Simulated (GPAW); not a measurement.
## HgSe (Fm-3m): the Se K absorption edge

What does one-electron theory with a core hole give for the Se K edge of HgSe (Fm-3m)?

Method: X-ray absorption from dipole matrix elements to empty bands, plane-wave PAW LDA, without spin-orbit coupling, in GPAW 26.7.0.

## Step 1: Set-up

The structure is cubic, space group Fm-3m (No. 225). Conventional cell: a = 5.809 Å, b = 5.809 Å, c = 5.809 Å, α = 90.00°, β = 90.00°, γ = 90.00°. Nearest to Hg lie 6 Se at 2.90 Å. Nearest to Se lie 6 Hg at 2.90 Å. Farther neighbours and most contacts between anions are not listed.

## Step 2: The field without a hole

The ground state comes first: it tells whether the system has a gap, which decides how the excited electron is treated.

File scf.py:

```python
import numpy as np
from ase import Atoms
from ase.parallel import parprint, paropen
from gpaw import GPAW, PW, FermiDirac, Mixer, MixerDif, setup_paths
from gpaw.test import gen
setup_paths.insert(0, '.')
gen('Se', name='nch1s', xcname='LDA', corehole=(1, 0, 0), write_xml=True)
from gpaw.mpi import world
world.barrier()

atoms = Atoms('HgSe',
    cell=[[0, 2.904612, 2.904612],
     [2.904612, 0, 2.904612],
     [2.904612, 2.904612, 0]],
    scaled_positions=[[0, 0, 0],
     [0.5, 0.5, 0.5]],
    pbc=True)
atoms.calc = calc = GPAW(legacy_gpaw=True, mode=PW(430), xc='LDA', setups={1: 'nch1s'},
    kpts={'size': (7, 7, 7), 'gamma': True}, occupations=FermiDirac(0.05),
    charge=0, mixer=Mixer(0.1, 5, 50), maxiter=150,
    convergence={'density': 0.0001}, txt='scf.txt')
energy = atoms.get_potential_energy() + calc.get_reference_energy()
ef = calc.get_fermi_level()
out = dict(energy=energy, fermi=ef, forces=atoms.get_forces().tolist())
parprint(f'all-electron energy {energy:.4f} eV, Fermi level {ef:.4f} eV')
ev = np.array([[calc.get_eigenvalues(k, s) for k in range(len(calc.get_ibz_k_points()))] for s in range(calc.get_number_of_spins())])
out['homo'], out['lumo'], out['counts'] = ev[ev < ef].max(), ev[ev > ef].min(), sorted(set((ev < ef).sum((0, 2)).tolist()))
out['filled'] = (ev[:, 0] < ef).sum(1).tolist()
import json
with paropen('out.json', 'w') as f:
    json.dump(out, f)
```

Launch:

```
OMP_NUM_THREADS=1 mpirun -n 4 gpaw python scf.py
```

Numbers of over 12 decimals in the logs are rounded to 6 here.

Log:

```text
Input parameters:
  convergence: {density: 0.0001}
  kpts: {gamma: True,
         size: (7, 7, 7)}
  maxiter: 150
  mixer: {backend: pulay,
          beta: 0.1,
          method: separate,
          nmaxold: 5,
          weight: 50}
  mode: {ecut: 430.0,
         name: pw}
  occupations: {fixmagmom: False,
                name: fermi-dirac,
                width: 0.05}
  setups: {1: nch1s}

Initialize ...

[... PAW data sets ...]

Reference energy: -598882.134714  # eV

Spin-paired calculation

[... convergence settings ...]
Symmetries present (total): 48
  [... symmetry matrices ...]

343 k-points: 7 x 7 x 7 Monkhorst-Pack grid
20 k-points in the irreducible part of the Brillouin zone
       k-points in crystal coordinates                weights
   0:     0.00000000    0.00000000    0.00000000          1/343
   1:     0.14285714    0.14285714    0.00000000          6/343
   2:     0.14285714    0.14285714    0.14285714          8/343
   3:     0.28571429    0.14285714    0.14285714         12/343
   4:     0.28571429    0.28571429    0.00000000          6/343
   5:     0.28571429    0.28571429    0.14285714         24/343
   6:     0.28571429    0.28571429    0.28571429          8/343
   7:     0.42857143   -0.28571429   -0.28571429         12/343
   8:     0.42857143    0.28571429   -0.42857143         48/343
   9:     0.42857143    0.28571429   -0.28571429         24/343
          ...
  19:     0.42857143    0.42857143    0.42857143          8/343

Wave functions: Plane wave expansion
  Cutoff energy: 430.000 eV
  Number of coefficients (min, max): 965, 999
  Pulay-stress correction: 0.000000 eV/Ang^3 (de/decut=0.000000)
  Using FFTW library
  Wavefunction extrapolation:
    Improved wavefunction reuse through dual PAW basis

Occupation numbers: Fermi-Dirac:
  width: 0.0500  # eV

Eigensolver
   Davidson(niter=2)

Densities:
  Coarse grid: 20*20*20 grid
  Fine grid: 40*40*40 grid
  Total Charge: 0.000000

Density mixing:
  Method: separate
  Backend: pulay
  Linear mixing parameter: 0.1
  old densities: 5
  Width of damping distribution: 1.1
  Damping of long wavelength oscillations: 50

[... Hamiltonian set-up ...]
Number of atoms: 2
Number of atomic orbitals: 16
Number of bands in calculation: 16
Number of valence electrons: 24
Bands to converge: occupied

... initialized

Initializing position-dependent things.

Density initialized from atomic densities
Creating initial wave functions:
  16 bands from LCAO basis set

                Se

       Hg

Atomic positions and initial magnetic moments

Positions:
   0 Hg     0.000000    0.000000    0.000000    ( 0.0000,  0.0000,  0.0000)
   1 Se     2.904612    2.904612    2.904612    ( 0.0000,  0.0000,  0.0000)

Unit cell:
           periodic     x           y           z      points  spacing
  1. axis:    yes    0.000000    2.904612    2.904612    20     0.1677
  2. axis:    yes    2.904612    0.000000    2.904612    20     0.1677
  3. axis:    yes    2.904612    2.904612    0.000000    20     0.1677

  Lengths:   4.107742   4.107742   4.107742
  Angles:   60.000000  60.000000  60.000000

Effective grid spacing dv^(1/3) = 0.1830

iter:   1    -6.241617
iter:   2    -6.132603   -1.33  -1.34
iter:   3    -6.028354   -1.69  -1.43
iter:   4    -6.209259   -1.87  -1.79
iter:   5    -6.036160   -2.15  -1.59
iter:   6    -6.040430   -3.84  -2.50
iter:   7    -6.034836c  -3.42  -2.16
iter:   8    -6.034975c  -4.62  -3.12
iter:   9    -6.035106c  -4.69  -3.17
iter:  10    -6.035205c  -5.50  -3.31
iter:  11    -6.035221c  -6.43  -3.14
iter:  12    -6.035198c  -5.03  -3.12
iter:  13    -6.035201c  -5.78  -3.30
iter:  14    -6.035204c  -6.35  -3.43
iter:  15    -6.035199c  -6.27  -3.49
iter:  16    -6.035197c  -6.51  -3.68
iter:  17    -6.035197c  -7.26  -3.98
iter:  18    -6.035197c  -7.37  -4.07c
iter:  19    -6.035197c  -8.56c -4.39c

Converged after 19 iterations.

Dipole moment: (0.000000, 0.000000, 0.000000) |e|*Ang

Energy contributions relative to reference atoms: (reference = -598882.134714)

Kinetic:        +20.236856
Potential:      -16.079014
External:        +0.000000
XC:              -7.925314
Entropy (-ST):   -0.012276
Local:           -2.261587
SIC:             +0.000000
--------------------------
Free energy:     -6.041335
Extrapolated:    -6.035197

Showing only first 2 kpts
 Kpt  Band  Eigenvalues  Occupancy
  0    10      4.35058    2.00000
  0    11      4.35058    2.00000
  0    12      4.35058    2.00000
  0    13     14.80004    0.00000

  1    10      4.15571    2.00000
  1    11      4.15571    2.00000
  1    12      6.62928    0.00000
  1    13     11.60100    0.00000

Fermi level: 5.41088

No gap
No difference between direct/indirect transitions

Forces in eV/Ang:
  0 Hg   -0.00000   -0.00000   -0.00000
  1 Se    0.00000    0.00000   -0.00000
Scalar-relativistic atomic LDA calculation for Se (Selenium, Z=34)
Core hole in 1s state (1s occupation: 2.0)
600 radial gridpoints.
|------------------------------------------------|
|------------------------------------------------|
[... the atom generator's iteration count ...]

Energy contributions:
-------------------------
Kinetic:    +2473.673807
XC:           -84.568572
Potential:  -4815.191637
-------------------------
Total:      -2426.086403

state      eigenvalue         ekin         rmax
-----------------------------------------------
1s^2.0 :  -458.454063   585.610500        0.029
2s^2.0 :   -58.944272   113.958427        0.165
2p^6.0 :   -51.926385   111.024402        0.132
3s^2.0 :    -7.811225    26.858720        0.503
3p^6.0 :    -5.612216    24.321149        0.500
3d^10.0:    -1.962010    19.216000        0.451
4s^2.0 :    -0.642093     3.714776        1.502
4p^4.0 :    -0.244602     2.288913        1.798
-----------------------------------------------
(units: Bohr and Hartree)

Generating PAW setup
Kinetic energy of the core from tauc = 2487.595922
Cutoffs:
rc(s)=1.600
rc(p)=1.900
rc(d)=1.600
rc(vbar)=1.440
rc(comp)=1.600
rc(nct)=1.900

Kinetic energy of the core states: 2457.088603
Charge: 0.0
Core electrons: 28.0
Valence electrons: 6.0
Pseudo-core charge: 1.089569
Shape function alpha=3.906
Pseudo-electron charge 7.390631
state    eigenvalue         norm
--------------------------------
4s(2) :    -0.642093     1.095786
*s    :     0.357907
4p(4) :    -0.244602     1.027373
*p    :     0.755398
*d    :     0.000000
--------------------------------

Diagonalizing with gridspacing h=0.050

state   all-electron     PAW
-------------------------------
4s:      -0.642093    -0.642657
4p:      -0.244602    -0.244988
*d:                    0.040490
*f:                    0.073581
-------------------------------
all-electron energy -598888.1699 eV, Fermi level 5.4109 eV
```

It took 3.9 s on 4 MPI ranks of Arm Neoverse V2, shared host; peak memory 0.16 GiB.

The mesh shows no gap, so the system is treated as a metal and the core electron is put at the Fermi level (neutral cell).

## Step 3: Spectrum without a core hole, 

Without a hole the spectrum is the empty density of states of the right symmetry on the absorber, weighted by matrix elements. It needs only the small cell and serves as the baseline. The data set with a hole of occupation 0 only carries the core orbital.

File xas.py:

```python
import numpy as np
from ase import Atoms
from ase.parallel import parprint, paropen
from gpaw import GPAW, PW, FermiDirac, Mixer, MixerDif, setup_paths
from gpaw.test import gen
setup_paths.insert(0, '.')
gen('Se', name='nch1s', xcname='LDA', corehole=(1, 0, 0), write_xml=True)
from gpaw.mpi import world
world.barrier()

atoms = Atoms('HgSe',
    cell=[[0, 2.904612, 2.904612],
     [2.904612, 0, 2.904612],
     [2.904612, 2.904612, 0]],
    scaled_positions=[[0, 0, 0],
     [0.5, 0.5, 0.5]],
    pbc=True)
atoms.calc = calc = GPAW(legacy_gpaw=True, mode=PW(430), xc='LDA', setups={1: 'nch1s'},
    kpts={'size': (10, 10, 10), 'gamma': True}, occupations=FermiDirac(0.1),
    charge=0, mixer=Mixer(0.1, 5, 50), maxiter=150,
    convergence={'density': 0.0001}, txt='scf.txt')
energy = atoms.get_potential_energy() + calc.get_reference_energy()
ef = calc.get_fermi_level()
out = dict(energy=energy, fermi=ef, forces=atoms.get_forces().tolist())
parprint(f'all-electron energy {energy:.4f} eV, Fermi level {ef:.4f} eV')
ev = np.array([[calc.get_eigenvalues(k, s) for k in range(len(calc.get_ibz_k_points()))] for s in range(calc.get_number_of_spins())])
out['homo'], out['lumo'], out['counts'] = ev[ev < ef].max(), ev[ev > ef].min(), sorted(set((ev < ef).sum((0, 2)).tolist()))
out['filled'] = (ev[:, 0] < ef).sum(1).tolist()

from ase.units import Ha
from gpaw.xas import dipole_matrix_elements
nb = int(calc.get_number_of_electrons() / 2) + 32
top = nb
nscf = calc.fixed_density(kpts={'size': (5, 5, 5), 'gamma': True},
    convergence={'eigenstates': 1.0}, txt='nscf.txt')
nscf.diagonalize_full_hamiltonian(nbands=nb)
cell = atoms.cell.array
ops = [cell.T @ U.T @ np.linalg.inv(cell.T) for U in nscf.wfs.kd.symmetry.op_scc]
E = np.arange(-25, 34, 0.1)
fwhm = np.interp(E, [4, 25], [2.33, 3.5])
Y, X, zero, highest = 0, 0, 1e9, 1e9
for spin in range(nscf.get_number_of_spins()):
    wfs = nscf.wfs
    A = dipole_matrix_elements(wfs.setups[1])
    eps = np.zeros((wfs.kd.nibzkpts, nb))
    d = np.zeros((3, A.shape[1], wfs.kd.nibzkpts, nb), complex)
    for kpt in wfs.kpt_u:
        if kpt.s == spin and 1 in kpt.P_ani:
            eps[kpt.k] = kpt.eps_n * Ha
            d[:, :, kpt.k] = (kpt.weight * wfs.nspins / 2) ** 0.5 * np.inner(A, kpt.P_ani[1])
    world.sum(eps)
    world.sum(d)
    T = np.einsum('amkn,bmkn->abkn', d, d.conj()).real
    T = sum(np.einsum('ai,ijkn,bj->abkn', R, T, R) for R in ops) / len(ops)
    empty = eps > ef
    zero, highest = min(zero, eps[empty].min()), min(highest, eps[:, top - 1].min())
    lines = [(eps, T, empty)] if spin == 0 else lines + [(eps, T, empty)]
for eps, T, empty in lines:
    f = np.einsum('aakn->akn', T).reshape(3, -1)
    x = eps.ravel() - zero
    w = np.interp(x, E, fwhm) / 2.35482
    g = np.exp(-0.5 * ((E[:, None] - x) / w) ** 2) / (w * (2 * np.pi) ** 0.5)
    Y = Y + (f * empty.ravel()) @ g.T
    X = X + (f * ~empty.ravel()) @ g.T
out.update(E=E.round(2).tolist(), xas=Y.tolist(), xes=X.tolist(), zero=zero, valid=highest - zero, nk=len(eps), nb=nb)
for i in range(0, len(E), 10):
    parprint(f'{E[i]:7.2f}', *(f'{v:10.3e}' for v in Y[:, i]))
import json
with paropen('out.json', 'w') as f:
    json.dump(out, f)
```

Launch:

```
OMP_NUM_THREADS=1 mpirun -n 4 gpaw python xas.py
```

Log:

```text
Input parameters:
  convergence: {density: 0.0001}
  kpts: {gamma: True,
         size: (10, 10, 10)}
  maxiter: 150
  mixer: {backend: pulay,
          beta: 0.1,
          method: separate,
          nmaxold: 5,
          weight: 50}
  mode: {ecut: 430.0,
         name: pw}
  occupations: {fixmagmom: False,
                name: fermi-dirac,
                width: 0.1}
  setups: {1: nch1s}

Initialize ...

[...]
Kinetic:        +19.429694
Potential:      -15.817918
External:        +0.000000
XC:              -7.874212
Entropy (-ST):   -0.045311
Local:           -2.256287
SIC:             +0.000000
--------------------------
Free energy:     -6.564033
Extrapolated:    -6.541378

Showing only first 2 kpts
 Kpt  Band  Eigenvalues  Occupancy
[...]
1    12      7.19207    0.00000
  1    13     10.67824    0.00000

Fermi level: 5.30737

No gap
No difference between direct/indirect transitions
[key lines of the parts left out:]
Converged after 3 iterations.
Dipole moment: (0.000000, -0.000000, 0.000000) |e|*Ang
```

Run time: 15 s. Hardware: 4 MPI ranks; peak memory 0.17 GiB.

The run ended with an error.

The program stopped, so this step gives no result.

## Step 4: Supercell without a hole, the energy reference

The photon energy needs a difference of total energies, so the cell and mesh of the coming hole run are first run without a hole.

Changes to scf.py since step 2:

```diff
@@ -10,11 +10,21 @@
 
-atoms = Atoms('HgSe',
-    cell=[[0, 2.904612, 2.904612],
-     [2.904612, 0, 2.904612],
-     [2.904612, 2.904612, 0]],
+atoms = Atoms('Hg6Se6',
+    cell=[[-5.809224, -2.904612, -2.904612],
+     [2.904612, -5.809224, 2.904612],
+     [-5.809224, 2.904612, 2.904612]],
     scaled_positions=[[0, 0, 0],
-     [0.5, 0.5, 0.5]],
+     [0.5, 0.33333333, 0.16666667],
+     [0, 0.66666667, 0.33333333],
+     [0, 0.33333333, 0.66666667],
+     [0.5, 0, 0.5],
+     [0.5, 0.66666667, 0.83333333],
+     [0.25, 0, 0.25],
+     [0.75, 0.33333333, 0.41666667],
+     [0.25, 0.66666667, 0.58333333],
+     [0.25, 0.33333333, 0.91666667],
+     [0.75, 0, 0.75],
+     [0.75, 0.66666667, 0.08333333]],
     pbc=True)
-atoms.calc = calc = GPAW(legacy_gpaw=True, mode=PW(430), xc='LDA', setups={1: 'nch1s'},
-    kpts={'size': (7, 7, 7), 'gamma': True}, occupations=FermiDirac(0.05),
+atoms.calc = calc = GPAW(legacy_gpaw=True, mode=PW(430), xc='LDA', setups={6: 'nch1s'},
+    kpts={'size': (3, 3, 3), 'gamma': True}, occupations=FermiDirac(0.1),
     charge=0, mixer=Mixer(0.1, 5, 50), maxiter=150,
```

Launch:

```
OMP_NUM_THREADS=1 mpirun -n 4 gpaw python scf.py
```

Log:

```text
Input parameters:
  convergence: {density: 0.0001}
  kpts: {gamma: True,
         size: (3, 3, 3)}
  maxiter: 150
  mixer: {backend: pulay,
          beta: 0.1,
          method: separate,
          nmaxold: 5,
          weight: 50}
  mode: {ecut: 430.0,
         name: pw}
  occupations: {fixmagmom: False,
                name: fermi-dirac,
                width: 0.1}
  setups: {6: nch1s}

Initialize ...

[...]
4s(2) :    -0.642093     1.095786
*s    :     0.357907
4p(4) :    -0.244602     1.027373
*p    :     0.755398
*d    :     0.000000
--------------------------------

Diagonalizing with gridspacing h=0.050

state   all-electron     PAW
-------------------------------
4s:      -0.642093    -0.642657
4p:      -0.244602    -0.244988
*d:                    0.040490
*f:                    0.073581
-------------------------------
all-electron energy -3593328.9641 eV, Fermi level 5.2529 eV
[key lines of the parts left out:]
Converged after 16 iterations.
Dipole moment: (-0.000000, -0.000000, -0.000000) |e|*Ang
Free energy:    -36.286342
Fermi level: 5.25286
```

It took 42 s on 4 MPI ranks; peak memory 0.26 GiB; 2.8 min of CPU time.

Reference energy: -3593328.964 eV with the cores included.

(Part 1 of 2 ends here.)

[Banner, clock and machine lines of the logs are left out without a mark of their own.]

[Logs are printed without paths, hosts, clocks, repeated set-up lines and the standing remarks that a program may print on its own settings, such as how far it seeks lower states.]

[Hosts, paths, dates, database ids (printed as entryN), source tags and the programs' standing remarks are cut or masked in the printed files.]

[Lists of maxima count a maximum above −3 eV only where it reaches 4 % of the highest in the window and stands out from its surroundings by 2 % of it (1.5 % where it reaches 55 %); shoulders and weaker maxima are passed over, and of the rest the first, up to two pre-edge ones and the few strongest are named.]
